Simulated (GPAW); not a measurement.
# Dielectric function and optical constants of MoSe2, part 2 of 2

Aim: the dielectric function of MoSe2, and the optical constants that follow from it. The cell comes from an older database entry, whose edges can differ from later determinations, mostly by under a per cent.

GPAW 26.7.0; DFT, PBE, plane-wave PAW (GPAW data sets), scalar-relativistic, RPA, optical limit.

So far. Step 2 (Ground state): There is a gap, 0.87 eV on this mesh (points off the mesh can give less), so no carriers' term is needed.

The database entry behind the starting cell has ideal inner coordinates that were not refined, so it need not match the best structure at ambient conditions.

## (4) Dielectric function, RPA

Transitions between filled and empty bands, summed over the zone, give the optical response, so mesh, band count and broadening shape it.

The induced potential is part of this response.

This step: DFT, PBE, plane-wave PAW (GPAW data sets), scalar-relativistic, RPA, optical limit (GPAW 26.7.0).

df.py reads:

```python
from gpaw.response.df import DielectricFunction

df = DielectricFunction('full.gpw', frequencies={'type': 'nonlinear', 'domega0': 0.03, 'omega2': 8},
                        ecut=50,
                        eta=0.12,
                        nbands=90,
                        txt='df.txt')
for direction in ['x', 'z']:
    df.get_dielectric_function(xc='RPA', direction=direction, filename=f'df_{direction}.csv')
```

Launch:

```
> OMP_NUM_THREADS=1 python df.py
```

Numbers of over 12 decimals in the logs are rounded to 6 here.

Log:

```text
Using integrator: PointIntegrator
NonLinearFrequencyDescriptor(from 0.000 to 92.916 eV, 534 points)
Nonperiodic BCs:  [False False False]
Using integrator: PointIntegrator
NonLinearFrequencyDescriptor(from 0.000 to 92.916 eV, 534 points)
Nonperiodic BCs:  [False False False]

Calculating chi0 body with:
    Ground state adapter containing:
    Number of spins: 1
    Number of kpoints: 432
    Number of irreducible kpoints: 50
    Number of completely occupied states: 26
    Number of partially occupied states: 26

    Linear response parametrization:
    q_c: [0.0, 0.0, 0.0]
    Number of frequency points: 534
    Planewave cutoff: 50.0
    Number of bands: 90
    Number of planewaves: 81
    Broadening (eta): 0.12

Integrating chi0 body.

Symmetries of q_c:
    Direct symmetries (Uq -> q): 12
    Indirect symmetries (TUq -> q): 0
In total 12 allowed symmetries.

50 groups of equivalent kpoints. 88.425926% reduction.

Integral kind: spectral function

Calculating chi0 optical extensions with:
    Ground state adapter containing:
    Number of spins: 1
    Number of kpoints: 432
    Number of irreducible kpoints: 50
    Number of completely occupied states: 26
    Number of partially occupied states: 26

    Linear response parametrization:
    Number of frequency points: 534
    Planewave cutoff: 50.0
    Number of bands: 90
    Number of planewaves: 81
    Broadening (eta): 0.12
Integrating chi0 head and wings.

Symmetries of q_c:
    Direct symmetries (Uq -> q): 12
    Indirect symmetries (TUq -> q): 0
In total 12 allowed symmetries.

50 groups of equivalent kpoints. 88.425926% reduction.

Integral kind: spectral function wings
```

Run time: 91 s. Hardware: 1 thread of Arm Neoverse V1, shared host; peak memory 0.42 GiB.

Read-outs, printed or worked out from the files:

* electronic dielectric constant ε∞, mean over x, y and z (by symmetry where fewer were run): 12.17
* main peak of Im epsilon, first axis: 2.787 eV

Values under the direct gap are tails of Lorentzian lines. Im ε against photon energy; read off at these points:

```
photon energy (eV)   E ∥ x   E ∥ z
              0.00       0       0
              0.25  0.0975  0.0209
              0.50   0.211  0.0439
              0.75   0.370  0.0719
              1.00   0.658   0.110
              1.25    1.61   0.167
              1.50    3.61   0.269
              1.75    5.84   0.510
              2.00    7.57    1.35
              2.25    12.1    4.30
              2.50    18.8    6.93
              2.75    22.7    4.57
              3.00    19.9    4.61
              3.25    17.6    3.31
              3.50    15.1    3.61
              3.75    15.9    3.75
              4.00    13.4    3.17
              4.25    14.0    3.01
              4.50    13.2    2.35
              4.75    10.6    2.66
              5.00    10.3    2.65
              5.25    9.00    2.87
              5.50    7.84    2.53
              5.75    7.34    2.99
              6.00    7.15    3.20
              6.25    6.85    3.02
              6.50    5.26    3.33
              6.75    4.69    3.40
              7.00    3.60    4.10
              7.25    3.73    5.35
              7.50    3.02    5.47
              7.75    2.42    4.37
              8.00    2.13    3.80
              8.25    2.16    3.78
              8.50    2.60    4.34
              8.75    2.84    6.01
              9.00    3.03    6.73
              9.25    3.56    6.88
              9.50    3.98    7.46
              9.75    4.21    6.24
             10.00    4.46    5.89
             10.25    3.88    5.54
             10.50    3.92    5.58
             10.75    4.24    5.57
             11.00    4.02    5.11
             11.25    2.92    5.17
             11.50    2.94    4.50
             11.75    2.66    3.91
             12.00    2.45    3.47
             12.25    2.08    3.33
             12.50    1.93    2.74
             12.75    2.39    2.49
             13.00    2.17    2.13
             13.25    1.78    1.77
             13.50    1.51    1.66
             13.75    1.51    1.80
```

Re ε against photon energy:

```
photon energy (eV)   E ∥ x   E ∥ z
               0.0    14.9    6.64
               0.5    15.4    6.73
               1.0    16.9    7.03
               1.5    19.1    7.74
               2.0    20.3    9.79
               2.5    18.9    6.56
               3.0    6.28    4.63
               3.5    4.17    4.85
               4.0    1.08    3.92
               4.5   -1.18    4.20
               5.0   -1.99    4.52
               5.5   -2.72    4.58
               6.0   -1.87    4.63
               6.5   -3.26    4.90
               7.0   -2.30    5.37
               7.5   -1.88    3.51
               8.0  -0.428    3.39
               8.5   0.704    4.90
               9.0   0.939    3.89
               9.5   0.975    1.72
              10.0   0.247   0.470
              10.5  -0.171   0.295
              11.0   -1.37  -0.558
              11.5   -1.10   -1.36
              12.0   -1.31   -1.33
              12.5  -0.712   -1.42
              13.0   -1.13   -1.22
              13.5  -0.947  -0.397
```

Values under the direct gap are tails of Lorentzian lines. Im ε, E ∥ x against photon energy; read off at these points:

```
photon energy (eV)  without local fields  with local fields
              0.00                     0                  0
              0.50                 0.233              0.211
              1.00                 0.741              0.658
              1.50                  4.19               3.61
              2.00                  8.63               7.57
              2.50                  20.0               18.8
              2.74                  23.5               22.6
              2.78                  23.4               22.9
              3.00                  19.4               19.9
              3.50                  14.3               15.1
              4.00                  13.4               13.4
              4.50                  14.0               13.2
              5.00                  11.2               10.3
              5.50                  8.73               7.84
              6.00                  7.60               7.15
              6.50                  5.15               5.26
              7.00                  3.66               3.60
              7.50                  3.02               3.02
              8.00                  2.13               2.13
              8.50                  2.76               2.60
              9.00                  3.38               3.03
              9.50                  4.70               3.98
             10.00                  5.48               4.46
             10.50                  4.76               3.92
             11.00                  4.64               4.02
             11.50                  3.44               2.94
             12.00                  2.82               2.45
             12.50                  2.37               1.93
             13.00                  2.50               2.17
             13.50                  1.82               1.51
```

The reflectivity at normal incidence has structure finer than the step of the table below, so its rows give means over 0.5 eV, whole bins alone (the curve runs from 0 to 14.0 eV). Peaks (eV: height): E ∥ x 2.82: 51.1, 4.56: 49.3, 6.49: 49.6, 11.18: 41.3, 12.26: 39.0, 13.25: 38.5; E ∥ z 2.43: 31.1, 7.32: 26.0, 9.62: 34.1, 12.34: 39.1.

The reflectivity at normal incidence by photon energy; means over each step:

```
photon energy (eV)  E ∥ x (%)  E ∥ z (%)
               0.5       35.3       19.7
               1.0       37.2       20.5
               1.5       40.3       22.3
               2.0       43.5       26.9
               2.5       48.8       28.1
               3.0       49.6       22.2
               3.5       46.0       19.8
               4.0       46.5       18.1
               4.5       48.0       16.1
               5.0       46.6       17.2
               5.5       45.9       17.4
               6.0       44.5       18.6
               6.5       48.1       19.2
               7.0       44.2       22.4
               7.5       41.1       24.7
               8.0       27.9       19.9
               8.5       18.0       22.9
               9.0       18.9       28.9
               9.5       23.6       32.5
              10.0       28.7       31.4
              10.5       29.7       31.6
              11.0       37.3       34.1
              11.5       36.4       37.7
              12.0       37.5       37.3
              12.5       32.2       38.0
              13.0       35.7       36.3
              13.5       35.7       25.4
```

Refractive index n and extinction k against photon energy:

```
photon energy (eV)  n, E ∥ x  k, E ∥ x  n, E ∥ z  k, E ∥ z
               0.0      3.87         0      2.58         0
               0.5      3.92    0.0270      2.59   0.00847
               1.0      4.12    0.0800      2.65    0.0207
               1.5      4.38     0.412      2.78    0.0483
               2.0      4.59     0.826      3.14     0.216
               2.5      4.78      1.97      2.84      1.22
               3.0      3.68      2.70      2.36     0.976
               3.5      3.15      2.39      2.33     0.773
               4.0      2.69      2.49      2.12     0.748
               4.5      2.46      2.69      2.12     0.553
               5.0      2.06      2.50      2.21     0.600
               5.5      1.67      2.35      2.21     0.572
               6.0      1.66      2.15      2.27     0.706
               6.5      1.21      2.17      2.33     0.716
               7.0     0.993      1.81      2.46     0.833
               7.5     0.916      1.65      2.24      1.22
               8.0     0.934      1.14      2.06     0.922
               8.5      1.30     0.997      2.39     0.908
               9.0      1.43      1.06      2.41      1.39
               9.5      1.59      1.25      2.16      1.72
              10.0      1.54      1.45      1.79      1.65
              10.5      1.37      1.43      1.71      1.63
              11.0      1.20      1.68      1.51      1.69
              11.5      1.01      1.46      1.29      1.74
              12.0     0.856      1.43      1.09      1.59
              12.5     0.821      1.18     0.912      1.50
              13.0     0.811      1.34     0.785      1.35
              13.5     0.648      1.17     0.809      1.03
```

From ε follow the optical constants at some laser and lamp lines:

```
wavelength (nm)   n x    k x  R (%) x   1/α x   n z    k z  R (%) z   1/α z
           1550  4.01  0.051     36.1  2.4 µm  2.62  0.015     20.1  8.2 µm
            800  4.40  0.409     40.0  156 nm  2.80  0.054     22.5  1.2 µm
            633  4.54  0.845     42.2   60 nm  3.09  0.178     26.2  283 nm
            532  5.00  1.488     47.7   28 nm  3.22  0.824     30.4   51 nm
            450  4.43  2.566     50.9   14 nm  2.52  0.911     23.7   39 nm
            405  3.57  2.647     48.8   12 nm  2.29  0.963     22.1   33 nm
            308  2.70  2.442     45.1   10 nm  2.12  0.735     17.4   33 nm
```

Below the direct gap, k and the depth come from the tails of the Lorentzian lines, not from transitions.

Rows near the edge hang on the gap, which this functional as a rule makes too small, and phonon-assisted absorption is left out.

## (5) Results

| Item | Value |
| --- | --- |
| electronic dielectric constant ε∞, mean over x, y and z (by symmetry where fewer were run) (RPA) | 12.2 |
| main peak of Im epsilon, first axis | 2.79 eV |

**Reading.** At this level (PBE, RPA) MoSe2 has a mean ε∞ = 12.2 and n = 4.01 at 1550 nm (E ∥ x), and Im ε peaks at 2.8 eV (E ∥ x). On the mesh the gap is 0.87 eV and the least direct gap 1.36 eV, so on this mesh the band edges lie at different points. Local fields change the static value along x from 15.75 to 14.94 (-5 %). Distinct maxima of Im ε, read by a parabola through the highest points, lie at 2.79 eV (23), 3.79 eV (16), 4.20 eV (14) and 10.06 eV (4.6) for E ∥ x. The static values by axis are 14.94 (x), 6.64 (z). Excitons and phonon-assisted transitions are missing; PBE gaps are as a rule too small, which pulls the onset down and ε∞ up. The sum runs over mesh points, so small or evenly spaced maxima can still be ripples of the mesh. In this version of GPAW the matrix elements of the optical limit are incomplete, which can lower ε − 1 by up to a tenth where first-row anions or d states rule, and shift it by more in d metals.

[Machine, clock and banner lines and Python warnings are left out of the logs.]

[Logs are printed without paths, hosts, clocks, repeated set-up lines and the standing remarks that a program may print on its own settings, such as how far it seeks lower states.]

[Hosts, paths, dates, database ids (printed as entryN), source tags and the programs' standing remarks are cut or masked in the printed files.]
